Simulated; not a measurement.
# Magnetic state of CuF2 from several starts, part 2 of 2

Aim: find out whether CuF2 carries moments, and which collinear order costs least.

Plane-wave spin-polarised DFT; first run at PBEsol with U = 6 eV on Cu d; each input names its own settings.

So far, largest site moment (μB): step 2 (run 1 (ferro ++)) 0.788; step 5 (order 4, typed as antiferro +−) 0.768; step 6 (run 5 (antiferro q=(1/2,1/2,1/2) +−+−)) 0.777; step 7 (start 6: antiferro q=(1/2,0,0) +−−+) 0.767; step 8 (start 7: antiferro +−) 0.768.

### Step 9. Run 8 (antiferro q=(0,1/2,0) +−+−)

The same order again, its shells started from the orbital state of the lowest run.

input.yaml

```yaml
crystal:
  lattice:
    - [3.32, 0.0, 0.0]
    - [0.0, 9.08, 0.0]
    - [-2.7868682953, 0.0, 4.5589330534]
  atoms:
    - { symbol: Cu, position: [0.0, 0.0, 0.0], spin: 1.0 }
    - { symbol: Cu, position: [0.0, 0.5, 0.0], spin: -1.0 }
    - { symbol: Cu, position: [0.0, 0.25, 0.5], spin: 1.0 }
    - { symbol: Cu, position: [0.0, 0.75, 0.5], spin: -1.0 }
    - { symbol: F, position: [0.256, 0.15, 0.3] }
    - { symbol: F, position: [0.256, 0.65, 0.3] }
    - { symbol: F, position: [0.744, 0.4, 0.2] }
    - { symbol: F, position: [0.744, 0.9, 0.2] }
    - { symbol: F, position: [0.744, 0.35, 0.7] }
    - { symbol: F, position: [0.744, 0.85, 0.7] }
    - { symbol: F, position: [0.256, 0.1, 0.8] }
    - { symbol: F, position: [0.256, 0.6, 0.8] }
magnetization:
  spin_polarized: true
kpoints:
  mp_grid: { grid: [8, 3, 6] }
hamiltonian:
  xc: pbesol
  hubbard:
    occupation_matrices:
      a0_more:
        matrix:
          - [0.996, 0.0003, 0.0014, 0.0006, 0.0007]
          - [0.0003, 0.9935, -0.0003, -0.0014, -0.0027]
          - [0.0014, -0.0003, 0.9929, -0.0022, 0.0008]
          - [0.0006, -0.0014, -0.0022, 0.9954, -0.0004]
          - [0.0007, -0.0027, 0.0008, -0.0004, 0.9937]
      a0_less:
        matrix:
          - [0.957, 0.0628, 0.1267, 0.0687, 0.0649]
          - [0.0628, 0.8946, -0.198, -0.1086, -0.105]
          - [0.1267, -0.198, 0.599, -0.2172, -0.2022]
          - [0.0687, -0.1086, -0.2172, 0.8794, -0.1104]
          - [0.0649, -0.105, -0.2022, -0.1104, 0.8901]
      a1_more:
        matrix:
          - [0.996, 0.0003, -0.0014, 0.0006, -0.0007]
          - [0.0003, 0.9935, 0.0003, -0.0014, 0.0027]
          - [-0.0014, 0.0003, 0.9929, 0.0022, 0.0008]
          - [0.0006, -0.0014, 0.0022, 0.9954, 0.0004]
          - [-0.0007, 0.0027, 0.0008, 0.0004, 0.9937]
      a1_less:
        matrix:
          - [0.957, 0.0628, -0.1267, 0.0687, -0.0649]
          - [0.0628, 0.8946, 0.198, -0.1086, 0.105]
          - [-0.1267, 0.198, 0.599, 0.2172, -0.2022]
          - [0.0687, -0.1086, 0.2172, 0.8794, 0.1104]
          - [-0.0649, 0.105, -0.2022, 0.1104, 0.8901]
    sites:
      - { site: 0, l: d, u_eff: 6.0, starting_ns: [{ spin: up, occupation_matrix: a0_more }, { spin: down, occupation_matrix: a0_less }] }
      - { site: 1, l: d, u_eff: 6.0, starting_ns: [{ spin: up, occupation_matrix: a0_less }, { spin: down, occupation_matrix: a0_more }] }
      - { site: 2, l: d, u_eff: 6.0, starting_ns: [{ spin: up, occupation_matrix: a1_more }, { spin: down, occupation_matrix: a1_less }] }
      - { site: 3, l: d, u_eff: 6.0, starting_ns: [{ spin: up, occupation_matrix: a1_less }, { spin: down, occupation_matrix: a1_more }] }
scf:
  occupations: { method: fermi_dirac, width: 0.02 }
  lower_state_search: "off"
checkpoint:
  write: ground.run
  compress: false
  write_wavefunctions: false
  write_every: 100000
```

Run with:

```
dft run input.yaml --threads 4 --pin off --max-ram 15360MiB --backend cpu --events-out ev --progress --plain --runs-dir out
```

It took 24 s on 4 threads of Arm Neoverse V2, shared host; peak memory 1.1 GiB; 93 s of CPU time.

The run ends antiferromagnetic, with moments up to 0.776 μB, 4.66 meV an atom below the first run in free energy.

It ends on the same state as the earlier run of this order.

### Step 10. Start 9: antiferro q=(1/2,1/2,1/2) +−+−

An open shell under U can end in several orbital states, so this order is run again from the occupation matrices of the lowest run so far.

input.yaml, the sections that differ from step 9:

```yaml
crystal:
  lattice:
    - [6.64, 0.0, 0.0]
    - [3.32, 4.54, 0.0]
    - [0.5331317047, 0.0, 4.5589330534]
  atoms:
    - { symbol: Cu, position: [0.0, 0.0, 0.0], spin: 1.0 }
    - { symbol: Cu, position: [0.5, 0.0, 0.0], spin: -1.0 }
    - { symbol: Cu, position: [0.5, 0.5, 0.5], spin: 1.0 }
    - { symbol: Cu, position: [0.0, 0.5, 0.5], spin: -1.0 }
    - { symbol: F, position: [0.828, 0.3, 0.3] }
    - { symbol: F, position: [0.328, 0.3, 0.3] }
    - { symbol: F, position: [0.872, 0.8, 0.2] }
    - { symbol: F, position: [0.372, 0.8, 0.2] }
    - { symbol: F, position: [0.672, 0.7, 0.7] }
    - { symbol: F, position: [0.172, 0.7, 0.7] }
    - { symbol: F, position: [0.628, 0.2, 0.8] }
    - { symbol: F, position: [0.128, 0.2, 0.8] }
kpoints:
  mp_grid: { grid: [4, 5, 5] }
# magnetization, hamiltonian, scf, checkpoint: as in step 9
```

Run time: 24 s. Hardware: 4 threads; peak memory 1.2 GiB; 93 s of CPU time.

The run ends antiferromagnetic, with moments up to 0.777 μB, 4.48 meV an atom below the first run in free energy.

It ends on the same state as the earlier run of this order.

### Step 11. Start 10: antiferro q=(0,1/2,1/2) +−+−

The same order again, its shells started from the orbital state of the lowest run.

input.yaml, the sections that differ from step 10:

```yaml
crystal:
  lattice:
    - [3.32, 0.0, 0.0]
    - [0.0, 9.08, 0.0]
    - [-2.7868682953, 4.54, 4.5589330534]
  atoms:
    - { symbol: Cu, position: [0.0, 0.0, 0.0], spin: 1.0 }
    - { symbol: Cu, position: [0.0, 0.5, 0.0], spin: -1.0 }
    - { symbol: Cu, position: [0.0, 0.0, 0.5], spin: 1.0 }
    - { symbol: Cu, position: [0.0, 0.5, 0.5], spin: -1.0 }
    - { symbol: F, position: [0.256, 0.0, 0.3] }
    - { symbol: F, position: [0.256, 0.5, 0.3] }
    - { symbol: F, position: [0.744, 0.3, 0.2] }
    - { symbol: F, position: [0.744, 0.8, 0.2] }
    - { symbol: F, position: [0.744, 0.0, 0.7] }
    - { symbol: F, position: [0.744, 0.5, 0.7] }
    - { symbol: F, position: [0.256, 0.7, 0.8] }
    - { symbol: F, position: [0.256, 0.2, 0.8] }
kpoints:
  mp_grid: { grid: [8, 3, 6] }
# magnetization, hamiltonian, scf, checkpoint: as in step 10
```

It took 17 s on 4 threads; peak memory 1.4 GiB; 68 s of CPU time.

The run ends antiferromagnetic, with moments up to 0.778 μB, 4.42 meV an atom below the first run in free energy.

It ends on the same state as the earlier run of this order.

### Step 12. Start 11: ferro ++

The same order again, its shells started from the orbital state of the lowest run.

input.yaml

```yaml
crystal:
  lattice:
    - [3.32, 0.0, 0.0]
    - [0.0, 4.54, 0.0]
    - [-2.7868682953, 0.0, 4.5589330534]
  atoms:
    - { symbol: Cu, position: [0.0, 0.0, 0.0], spin: 1.0 }
    - { symbol: Cu, position: [0.0, 0.5, 0.5], spin: 1.0 }
    - { symbol: F, position: [0.256, 0.3, 0.3] }
    - { symbol: F, position: [0.744, 0.8, 0.2] }
    - { symbol: F, position: [0.744, 0.7, 0.7] }
    - { symbol: F, position: [0.256, 0.2, 0.8] }
magnetization:
  spin_polarized: true
kpoints:
  mp_grid: { grid: [8, 6, 6] }
hamiltonian:
  xc: pbesol
  hubbard:
    occupation_matrices:
      a0_more:
        matrix:
          - [0.996, 0.0003, 0.0014, 0.0006, 0.0007]
          - [0.0003, 0.9935, -0.0003, -0.0014, -0.0027]
          - [0.0014, -0.0003, 0.9929, -0.0022, 0.0008]
          - [0.0006, -0.0014, -0.0022, 0.9954, -0.0004]
          - [0.0007, -0.0027, 0.0008, -0.0004, 0.9937]
      a0_less:
        matrix:
          - [0.957, 0.0628, 0.1267, 0.0687, 0.0649]
          - [0.0628, 0.8946, -0.198, -0.1086, -0.105]
          - [0.1267, -0.198, 0.599, -0.2172, -0.2022]
          - [0.0687, -0.1086, -0.2172, 0.8794, -0.1104]
          - [0.0649, -0.105, -0.2022, -0.1104, 0.8901]
      a1_more:
        matrix:
          - [0.996, 0.0003, -0.0014, 0.0006, -0.0007]
          - [0.0003, 0.9935, 0.0003, -0.0014, 0.0027]
          - [-0.0014, 0.0003, 0.9929, 0.0022, 0.0008]
          - [0.0006, -0.0014, 0.0022, 0.9954, 0.0004]
          - [-0.0007, 0.0027, 0.0008, 0.0004, 0.9937]
      a1_less:
        matrix:
          - [0.957, 0.0628, -0.1267, 0.0687, -0.0649]
          - [0.0628, 0.8946, 0.198, -0.1086, 0.105]
          - [-0.1267, 0.198, 0.599, 0.2172, -0.2022]
          - [0.0687, -0.1086, 0.2172, 0.8794, 0.1104]
          - [-0.0649, 0.105, -0.2022, 0.1104, 0.8901]
    sites:
      - { site: 0, l: d, u_eff: 6.0, starting_ns: [{ spin: up, occupation_matrix: a0_more }, { spin: down, occupation_matrix: a0_less }] }
      - { site: 1, l: d, u_eff: 6.0, starting_ns: [{ spin: up, occupation_matrix: a1_more }, { spin: down, occupation_matrix: a1_less }] }
scf:
  occupations: { method: fermi_dirac, width: 0.02 }
  lower_state_search: "off"
checkpoint:
  write: ground.run
  compress: false
  write_wavefunctions: false
  write_every: 100000
```

The job ended after 12 s (4 threads; peak memory 0.72 GiB).

The run ends ferromagnetic, with moments up to 0.788 μB.

It ends on the same state as the earlier run of this order.

### Step 13. The states side by side

Lowest of the starts tried; no proof of the ground state. Ranking, by row:

```csv
typed order,final state,order kept,energy over the lowest (meV an atom),energy (meV a magnetic atom),largest moment (μB),net moment (μB a cell),atoms
"antiferro q=(1/2,0,0) +--+",antiferromagnetic,yes,0,0,0.767,0,12
antiferro +-,antiferromagnetic,yes,0.817,2.451,0.768,0,6
"antiferro q=(0,1/2,0) +-+-",antiferromagnetic,yes,4.123,12.37,0.776,0,12
"antiferro q=(1/2,1/2,1/2) +-+-",antiferromagnetic,yes,4.3,12.9,0.777,0,12
"antiferro q=(0,1/2,1/2) +-+-",antiferromagnetic,yes,4.367,13.1,0.778,0,12
ferro ++,ferromagnetic,yes,8.784,26.35,0.788,2,6
```

### Step 14. Against a Heisenberg model

Couplings from a run on the lowest state (constrained moments), the nearest shells, then any above a tenth of the largest J:

```csv
pair,distance (Å),mean J (meV),range within the shell (meV)
Cu–Cu,3.32,0.116,0
Cu–Cu,3.51,-2.94,0
Cu–Cu,3.75,0.129,0
Cu–Cu,4.54,0.0690,0
Cu–Cu,4.59,4.0e-4,0
Cu–Cu,5.34,-0.0832,0
Cu–Cu,5.62,-0.0667,0.13
Cu–Cu,5.71,0.00891,0
Cu–Cu,6.46,-0.158,0.32
```

With E = −Σ J e·e over ordered pairs, summed pair by pair out to 9.18 Å, the orders cost (meV a magnetic atom):

```csv
typed order,self-consistent,from the couplings
"antiferro q=(1/2,0,0) +--+",0.0,0.0
antiferro +-,2.5,2.4
"antiferro q=(0,1/2,0) +-+-",12.4,12.4
"antiferro q=(1/2,1/2,1/2) +-+-",12.9,12.8
"antiferro q=(0,1/2,1/2) +-+-",13.1,13.1
ferro ++,26.4,24.9
```

### Step 15. Outcome

```
lowest state found                : antiferromagnetic (typed antiferro q=(1/2,0,0) +−−+)
largest site moment in that state : 0.767 μB
net moment a cell in that state   : 0 μB
next state                        : antiferromagnetic, 2.45 meV a magnetic atom higher
```

What this shows: Of the runs that finished, the antiferromagnetic state from the start «antiferro q=(1/2,0,0) +−−+» lies lowest, with moments up to 0.767 μB, 2.5 meV a magnetic atom below the next, another antiferromagnetic state. The moments on Cu change by no more than 3 % between the orders, so they keep their size. The couplings rank the orders as the self-consistent runs do; the largest miss is 1.50 meV, on an order at 26.4 meV.

To bear in mind: The k meshes of the cells are not all equivalent, which blurs small differences. Only 6 distinct end states were reached, which is no proof of the ground state: further patterns and wavevectors are not in the ranking. The cell is a database entry; whether it is the phase that this substance takes at low temperature was not checked, so the results belong to this structure alone. The program's own search for lower states was off in the run that this rests on.

[Logs and program files are shortened in this print: banners, set-up blocks, solver, clock and traceback lines can be left out without a mark of their own.]

[Logs are printed without paths, hosts, clocks, repeated set-up lines and the standing remarks that a program may print on its own settings, such as how far it seeks lower states.]

[Hosts, paths, dates, database ids (printed as entryN), source tags and the programs' standing remarks are cut or masked in the printed files.]

[Where a cell is said to come from a database of computed structures, the database is the Materials Project.]
